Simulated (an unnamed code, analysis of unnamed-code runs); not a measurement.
# Li2O (Fm-3m):V_O (F centre), energy along the line between two charge states (+1/0), part 2 of 2

Aim: the energy curves of two charge states of V_O (F centre) in Li2O (Fm-3m) along the line between their structures, and what follows for transitions and capture. Model: a cell of 48 host atoms with 1 O taken out, both states relaxed beforehand.

unnamed code; plane-wave PAW DFT, LDA; two charge states of a defect supercell on the line between their minima, with what follows for optical transitions and capture.

So far. Step 3 (The two energy curves): On a common scale the upper curve is charge +1 with an electron at the conduction bottom, so its minimum is set 2.73 eV (gap less level) over that of charge 0. Step 4 (The curves put together): ΔQ = 0.638 amu½ Å, ΔR = 0.234 Å, so the mode's mass is 7.4 amu.

**8. Masses of the carriers**

A charged centre draws or repels the carrier, by a factor that depends on its mass.

masses/input.yaml reads:

```yaml
crystal:
  lattice:
    - [0.0, 2.2469539386, 2.2469539386]
    - [2.2469539386, 0.0, 2.2469539386]
    - [2.2469539386, 2.2469539386, 0.0]
  atoms:
    - { symbol: Li, position: [0.75, 0.75, 0.75] }
    - { symbol: Li, position: [0.25, 0.25, 0.25] }
    - { symbol: O, position: [0.0, 0.0, 0.0] }
basis:
  ecutwfc: 420
  xc_grid: 2
hamiltonian:
  xc: lda
kpoints:
  mp_grid: { grid: [11, 11, 11] }
scf:
  occupations: { method: fixed }
  n_extra_bands: 6
  self_checks: high
output:
  eigenstates:
    kpoints:
      - [0.0, 0.0, 0.0]
      - [0.0, 0.01072841, 0.01072841]
      - [0.0, -0.01072841, -0.01072841]
      - [0.01072841, 0.0, 0.01072841]
      - [-0.01072841, 0.0, -0.01072841]
      - [0.01072841, 0.01072841, 0.0]
      - [-0.01072841, -0.01072841, 0.0]
      - [0.0, 0.5, 0.5]
      - [0.0, 0.51072841, 0.51072841]
      - [0.0, 0.48927159, 0.48927159]
      - [0.01072841, 0.5, 0.51072841]
      - [-0.01072841, 0.5, 0.48927159]
      - [0.01072841, 0.51072841, 0.5]
      - [-0.01072841, 0.48927159, 0.5]
checkpoint:
  read: "../edges.run"
```

Command:

```bash
dft run input.yaml --threads 4 --pin off --max-ram 7536MiB --backend cpu --events-out ev --progress --plain --runs-dir out
```

The job ended after 0.18 s (4 threads of AMD EPYC 9R45, shared host; peak memory 0.32 GiB).

Second differences of the edge levels at 0.03 Å⁻¹, averaged as inverse masses over directions and degenerate bands, give 0.49 mₑ for electrons and 1.33 mₑ for holes (no spin–orbit coupling). They enter the Sommerfeld factor and the thermal velocity alone.

**9. Capture of an electron, charge +1 to 0**

The curves, the energy released (gap less level) and the coupling give the rate of capture by emission of many phonons. The lines are broadened by 0.8 of the final state's quantum from a parabola through all points (the command fits its own curves, starred points included); the degeneracy counts equivalent final structures from the two point groups; the ions beyond the cell enter as one more mode, at the host's longitudinal optical energy from its linear-response run.

cc1.electron.yaml reads:

```yaml
curves:
  runs:
    initial: [cc1.qp1_M1.lm0.6.run, cc1.qp1_M1.lm0.3.run, cc1.qp1_M1.l0.run, cc1.qp1_M1.l0.33.run, cc1.qp1_M1.l0.67.run, cc1.qp1_M1.l1.run, cc1.qp1_M1.l1.3.run, cc1.qp1_M1.l1.6.run]
    final: [cc1.q0.lm0.6.run, cc1.q0.lm0.3.run, cc1.q0.l0.run, cc1.q0.l0.33.run, cc1.q0.l0.67.run, cc1.q0.l1.run, cc1.q0.l1.3.run, cc1.q0.l1.6.run]
    polar_host:
      electronic_epsilon: 2.93
      static_epsilon: 6.74
      phonon_energy: "92.4 meV"
energy_released: "2.727 eV"
coupling: 2.33e-05
coupling_at: final
degeneracy: 1
carrier:
  effective_mass: 0.494
  charge_ratio: -1
  epsilon: 6.74
temperatures: [77, 100, 250, 300, 400, 500]
broadening: "54.7 meV"
```

Command:

```bash
dft capture-carriers cc1.electron.yaml
```

Elapsed: 0.19 s, on 4 threads.

With curves fitted to degree 4 the command refused:

```text
Error: invalid value for `curves`: the initial curve: the fitted polynomial of degree 4 falls without bound. Take an even degree from 2, another one if this is even, or add points further out
```

**10. Capture of a hole, charge 0 to +1**

The curves, the energy released (the level) and the coupling give the rate of capture by emission of many phonons. The lines are broadened by 0.8 of the final state's quantum from a parabola through all points (the command fits its own curves, starred points included); the degeneracy counts equivalent final structures from the two point groups; the ions beyond the cell enter as one more mode, at the host's longitudinal optical energy from its linear-response run.

cc1.hole.yaml reads:

```yaml
curves:
  runs:
    initial: [cc1.q0.lm0.6.run, cc1.q0.lm0.3.run, cc1.q0.l0.run, cc1.q0.l0.33.run, cc1.q0.l0.67.run, cc1.q0.l1.run, cc1.q0.l1.3.run, cc1.q0.l1.6.run]
    final: [cc1.qp1_M1.lm0.6.run, cc1.qp1_M1.lm0.3.run, cc1.qp1_M1.l0.run, cc1.qp1_M1.l0.33.run, cc1.qp1_M1.l0.67.run, cc1.qp1_M1.l1.run, cc1.qp1_M1.l1.3.run, cc1.qp1_M1.l1.6.run]
    polar_host:
      electronic_epsilon: 2.93
      static_epsilon: 6.74
      phonon_energy: "92.4 meV"
energy_released: "2.232 eV"
coupling: 0.000215
coupling_at: initial
degeneracy: 1
carrier:
  effective_mass: 1.329
  charge_ratio: 0
  epsilon: 6.74
temperatures: [100, 250, 300, 350, 400, 700]
broadening: "58.3 meV"
```

Command:

```bash
dft capture-carriers cc1.hole.yaml
```

The job ended after 0.22 s (4 threads).

With curves fitted to degree 4 the command refused:

```text
Error: invalid value for `curves`: the initial curve: the fitted polynomial of degree 4 falls without bound. Take an even degree from 2, another one if this is even, or add points further out
```

**11. What came out**

```yaml
level_plus_1_over_0_above_the_valence_top: 2.23 eV
delta_q: 0.64 amu½ Å
relaxation_energy_of_charge_plus_1: 0.26 eV
relaxation_energy_of_charge_0: 0.23 eV
effective_phonon_of_charge_0: 68 meV
huang_rhys_factor_of_charge_0: 3.4
vertical_level_plus_1_to_0: 2.95 eV above the valence top
vertical_level_0_to_plus_1: 1.46 eV above the valence top
coupling_to_the_filled_band_states_v2_v3_v4: 2.1e-4 eV amu⁻½ Å⁻¹
coupling_to_the_empty_band_states_c1_c2: 2.3e-5 eV amu⁻½ Å⁻¹
```

What this shows: A change of charge +1/0 moves the atoms by ΔQ = 0.64 amu½ Å and the cell's lattice takes up 0.26 eV (charge +1) and 0.23 eV (charge 0). From the lower to the upper state's minimum the largest moves are 0.07 to 0.08 Å, by 8 Li atoms, 2.0 Å from the defect's centre. From the cell's curves alone, an electron falling from the conduction bottom emits at 2.50 eV, and lifting it back takes 2.98 eV. For +1 to 0, the corrected one-particle levels (2.08 and 3.90 eV) miss the vertical level from total energies (2.95 eV) by up to 0.95 eV; LDA's curvature in the occupation and the error of the finite-size corrections both go into that miss. For 0 to +1, the corrected one-particle levels (2.54 and 0.48 eV) miss the vertical level from total energies (1.46 eV) by up to 1.07 eV; LDA's curvature in the occupation and the error of the finite-size corrections both go into that miss. With the corrections the emission is 2.00 eV, not 2.50: the difference comes from what the ions beyond the cell would take up later and the corrections and alignments at the two structures. Along this line the defect level barely couples to the empty band states taken, so the printed electron coefficient (3.1e-21 cm³/s at 300 K) isn't taken as a result: other states of the band, or modes off this line, can couple more. Along this line the defect level barely couples to the filled band states taken, so the printed hole coefficient (6.6e-18 cm³/s at 300 K) isn't taken as a result: other states of the band, or modes off this line, can couple more. One coordinate stands for all modes. Where the curves cross high up or not at all, a rate falls steeply with the energy released, so the functional's gap error can move it by orders of magnitude. Ions beyond the cell can't answer the change of charge, so relaxation energies and S on the line, which come from uncorrected cell energies, are too small in ionic hosts, in small cells by a factor that can pass two. The runs told in this session's steps took 26 s of wall time together, on 4 threads. Keep in mind: sampling at the zone centre alone can move energies of charged and open-shell states by tenths of an eV or more in cells of this size; the images are only 7.8 Å apart; LDA makes the gap too small and tends to spread out bound carriers.

[Logs are printed without paths, hosts, clocks, repeated set-up lines and the standing remarks that a program may print on its own settings, such as how far it seeks lower states.]

[Hosts, paths, dates, database ids (printed as entryN), source tags and the programs' standing remarks are cut or masked in the printed files.]

[For some hosts the program warned that the k-mesh of the response run may be too coarse for force constants and the static dielectric constant; such warnings are not shown here.]
